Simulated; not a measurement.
# Effective band structure of LiHg3, part 2 of 2

Wanted: the spectral function A(k,E) of LiHg3 along the parent's path. Spin–orbit coupling is left out of the bands unless a step names it.

DFT, LDA, plane-wave PAW, default files, scalar-relativistic.

So far: Set-up; Effective bands.

### 2. Effective bands (continued)

ELF in the ab plane at fractional z = 0.250, with atoms of Hg and Li within 0.2 Å of it. It is the smooth field of the valence electrons, not physical close to the nuclei.

Values in units of 1e-1, 10 rows by 16 columns, each cell a mean:
```
1.5 1.4 2.0 2.5 2.7 2.6 2.0 1.3 1.6 2.4 2.7 2.5 2.2 1.8 1.6 1.6
2.8 2.0 1.6 1.6 1.4 0.8 0.4 0.3 0.8 1.6 1.7 1.8 2.2 3.0 3.6 3.5
3.3 2.5 1.7 0.8 1.8 6.1 6.9 1.4 0.5 1.6 2.3 3.1 4.3 5.4 5.4 4.6
3.0 2.1 0.8 0.9 7.8 9.2 5.3 0.6 1.3 2.5 3.3 4.5 5.8 6.9 5.4 4.0
1.8 1.3 0.6 0.3 1.5 1.2 0.6 1.1 1.6 2.5 3.3 4.3 4.7 4.3 3.4 2.5
2.4 2.2 1.6 1.2 1.4 1.9 2.4 2.3 2.0 1.9 2.3 2.6 2.5 2.2 2.1 2.3
3.2 2.5 1.7 1.8 2.6 3.4 3.9 3.8 3.1 2.3 1.8 1.9 2.5 3.3 3.9 3.8
3.2 2.0 1.8 3.0 4.4 5.6 5.8 4.9 3.5 2.3 2.1 3.3 4.6 5.9 5.6 4.7
2.2 1.5 2.8 4.3 5.4 6.5 5.5 4.1 2.6 2.1 3.1 4.6 5.8 6.5 5.2 3.8
1.1 1.8 3.0 4.0 4.4 4.2 3.5 2.6 1.8 2.5 3.3 4.1 4.4 4.0 3.1 2.0
```
Columns run along a (6.5 Å), rows up along b (6.5 Å). Atoms in or near the plane, at fractional coordinates: Hg at (0.83, 0.17), Hg at (0.34, 0.17), Hg at (0.83, 0.66), Li at (0.33, 0.67).

Valence density in the ab plane at fractional z = 0.250, with atoms of Hg and Li within 0.2 Å of it. It is the smooth field of the valence electrons, not physical close to the nuclei.

Values in e/Å³, 10 rows by 16 columns, each cell a mean:
```
 0  0  0  0  0  0  0  0  0  0  0  0  0  0  0  0
 0  0  0  0  0  0  0  0  0  0  0  0  0  1  1  1
 1  0  0  0  0  2  2  0  0  0  0  1  3  8  8  3
 0  0  0  0  2  5  2  0  0  0  0  3 10 14  8  2
 0  0  0  0  0  0  0  0  0  0  1  2  4  3  1  0
 0  0  0  0  0  0  0  0  0  0  0  0  0  0  0  0
 0  0  0  0  0  1  2  1  1  0  0  0  0  1  2  1
 1  0  0  1  3  9 10  5  1  0  0  1  4 10  9  3
 0  0  0  2  9 13  8  2  0  0  1  3 10 13  7  1
 0  0  0  1  3  3  1  0  0  0  1  2  3  2  1  0
```
Columns run along a (6.5 Å), rows up along b (6.5 Å). Atoms in or near the plane, at fractional coordinates: Hg at (0.83, 0.17), Hg at (0.34, 0.17), Hg at (0.83, 0.66), Li at (0.33, 0.67).

Electrostatic potential energy in the ab plane at fractional z = 0.250, with atoms of Hg and Li within 0.2 Å of it. With pseudopotentials it is smooth inside the atoms' cores, unlike the true potential.

Ten even steps from '_' (-35 eV) to '@' (15 eV), each cell a mean:
```
@@@@@@@@%%@@@@@@@@@@@@@@@@@@@@@@@@@@
@@@@@@@@@@@@@@@@@@@@@@@@@@@@@@@@@@@@
@@@@@@@@@@@@@@@@@@@@@@@@@@@@@@%%####
##@@@@@@@@@@####%%@@@@@@@@@@**--::==
##@@@@@@%%**====##@@@@@@@@**..____::
%%@@@@@@##--..==##@@@@@@##..______::
@@@@@@%%++::--**@@@@@@@@==________**
@@@@@@%%##++##%%@@@@@@%%==____..++%%
@@@@@@@@%%%%@@@@@@@@@@%%**--==**%%@@
@@@@@@@@@@@@@@@@@@@@@@@@%%%%%%@@@@@@
@@@@@@@@@@@@@@@@@@@@@@@@@@@@@@@@@@@@
%%@@@@@@@@@@%%****%%@@@@@@@@@@##**##
##@@@@@@@@**::..::**@@@@@@%%++::..--
##@@@@@@**..____..**@@@@%%==______::
%%@@@@##::______::##@@@@**..______--
@@@@@@**______..++@@@@%%==______..**
@@@@@@++..__..++%%@@@@%%==..__::**@@
@@@@@@##++++##@@@@@@@@%%**++++##@@@@
```
Columns run along a (6.5 Å; values clipped at the 3rd and 97th percentile), rows up along b (6.5 Å). Atoms in or near the plane, at fractional coordinates: Hg at (0.83, 0.17), Hg at (0.34, 0.17), Hg at (0.83, 0.66), Li at (0.33, 0.67).

Recipe: projected DOS times atomic cross section and asymmetry factor (linear light, 10° from the polarisation), occupied states only, Fermi edge at 300 K, a Lorentzian width of 0.1 eV growing by 0.03 eV per eV of binding energy, and a resolution of 0.1 eV. Curves are cut 10 eV under the photon energy, above any shell that the free atom's threshold puts out of reach, or at the lower edge of the window: 10.2 eV at 21.2 eV, 10.2 eV at 150 eV, 10.2 eV at 400 eV, 10.2 eV at 1486.7 eV and 10.2 eV at 5414.7 eV. A star in tables and legends marks shells that hold the states left over by the projection (3.3 % of the filled ones), a stand-in for orbitals that the files don't project on. Matrix elements of the solid and inelastic losses aren't modelled, nor non-dipole terms, which matter above 3 keV.

How the area divides among the shells (%):

| shell | 21.2 eV | 150 eV | 400 eV | 1486.7 eV | 5414.7 eV |
| --- | --- | --- | --- | --- | --- |
| Hg 6s | 2.1 | 2.8 | 7.3 | 2.4 | 5.0 |
| Hg 5d | 94.0 | 96.5 | 92.2 | 97.5 | 94.8 |
| Li 2s | 2.3 | 0.6 | 0.3 | 0.0 | 0.0 |

States with weight above 0.08 nearest the zero at Γ of the zone, within the window kept, -8.8 to 3.4 eV (levels that the program groups as degenerate share a row):

| E (eV) | weight, total |
| --- | --- |
| -6.84 | 0.87 |
| -6.67 | 0.60 |
| -6.63 | 1.04 |
| -6.52 | 0.17 |
| -6.40 | 0.71 |
| -6.27 | 0.15 |
| -6.20 | 1.33 |
| -2.31 | 0.30 |
| -0.79 | 0.96 |
| 2.21 | 0.51 |

States with weight above 0.08 nearest the zero at M of the zone, within the window kept, -8.8 to 3.4 eV (levels that the program groups as degenerate share a row):

| E (eV) | weight, total |
| --- | --- |
| -6.27 | 0.62 |
| -6.20 | 0.22 |
| -6.16 | 0.33 |
| -5.93 | 0.33 |
| -5.72 | 0.33 |
| -3.19 | 0.64 |
| -2.78 | 0.66 |
| -2.31 | 0.23 |
| -1.75 | 0.32 |
| 2.21 | 0.16 |

States with weight above 0.08 nearest the zero at K of the zone, within the window kept, -8.8 to 3.4 eV (levels that the program groups as degenerate share a row):

| E (eV) | weight, total |
| --- | --- |
| -6.46 | 0.65 |
| -6.35 | 0.50 |
| -6.29 | 0.45 |
| -6.15 | 1.13 |
| -5.81 | 0.25 |
| -1.69 | 0.77 |
| -1.69 | 0.77 |
| 0.25 | 0.91 |
| 3.02 | 0.15 |
| 3.02 | 0.15 |

States with weight above 0.08 nearest the zero at A of the zone, within the window kept, -8.8 to 3.4 eV (levels that the program groups as degenerate share a row):

| E (eV) | weight, total |
| --- | --- |
| -7.76 | 0.28 |
| -7.61 | 0.95 |
| -7.52 | 1.60 |
| -7.05 | 0.57 |
| -6.78 | 1.44 |
| -6.41 | 2.00 |
| -6.21 | 1.47 |
| -6.07 | 0.44 |
| -1.71 | 0.14 |
| -0.41 | 0.12 |

At this lattice the functional leaves a pressure of -4.6 GPa, which narrows the bands against the functional's own equilibrium. At the Fermi level the DOS is 2.49 states/eV a cell.

### 3. What came out

```json
{"least gap of the main run, on its meshes and path": "under 0.05 eV or none", "weight of the stored levels near the edges (6 eV each way at most) held by levels of under half a state": "32 %, in 6.1 levels a point", "strongest listed peak within 13 eV of the zero, at 1486.7 eV": "6.7 eV binding, mostly Hg 5d", "strongest listed peak within 13 eV of the zero, at 21.2 eV": "6.7 eV binding, mostly Hg 5d", "Hg 5d centre of the filled part": "-6.87 eV (10.0 states an atom)"}
```

What this shows: In LiHg3, 46 % of the unfolded weight of the stored levels near the edges (6 eV each way at most) lies in levels of weight 0.8 or more, which follow one band of the small cell, and 32 % in levels under 0.5 (counting the strongest levels, 40 or so a point); close or degenerate levels can share a band's weight without a visible splitting, and the cell has no clear gap on its mesh. At 21.2 eV the valence spectrum has its highest listed peaks within 9.75 eV at 6.7 eV (Hg 5d) and 7.5 eV (Hg 5d). At 1486.7 eV the valence spectrum has its highest listed peaks within 9.75 eV at 6.7 eV (Hg 5d) and 7.5 eV (Hg 5d). The shell named is the one with most of the intensity, cross sections included, not always the one with most states there. The structure comes from a computed Materials Project entry, not from a measurement. Semilocal functionals put filled localised shells such as Hg 5d too near the top of the filled states. Spin–orbit coupling is left out, which matters for the heavy atoms here. The small cell is a construct: the lattice that results if the sites told apart by the superstructure are taken as alike. No such crystal need exist. Point labels of the unfolded spectra are those of the small cell's ideal zone; band tables of other cells use their own zones, and a strained cell shifts the points a little. In an ordered cell, fractional weights come from the new period, which folds the small cell's bands onto each other and mixes them.

The run (SCF, states at listed k-points, bands and DOS, LDA, LiHg3, 8 atoms, k-mesh 6×6×8, cutoff 420 eV, dense mesh 12×12×10) took 21 s on 4 threads of Intel Xeon Platinum 8488C (Sapphire Rapids), shared host.

[Logs are printed without paths, hosts, clocks, repeated set-up lines and the standing remarks that a program may print on its own settings, such as how far it seeks lower states.]

[Hosts, paths, dates, database ids (printed as entryN), source tags and the programs' standing remarks are cut or masked in the printed files.]

[Maps of the electrostatic potential energy from the program leave out the sawtooth potential of an applied field or a dipole correction, so their vacuum need not be flat; work functions include it.]
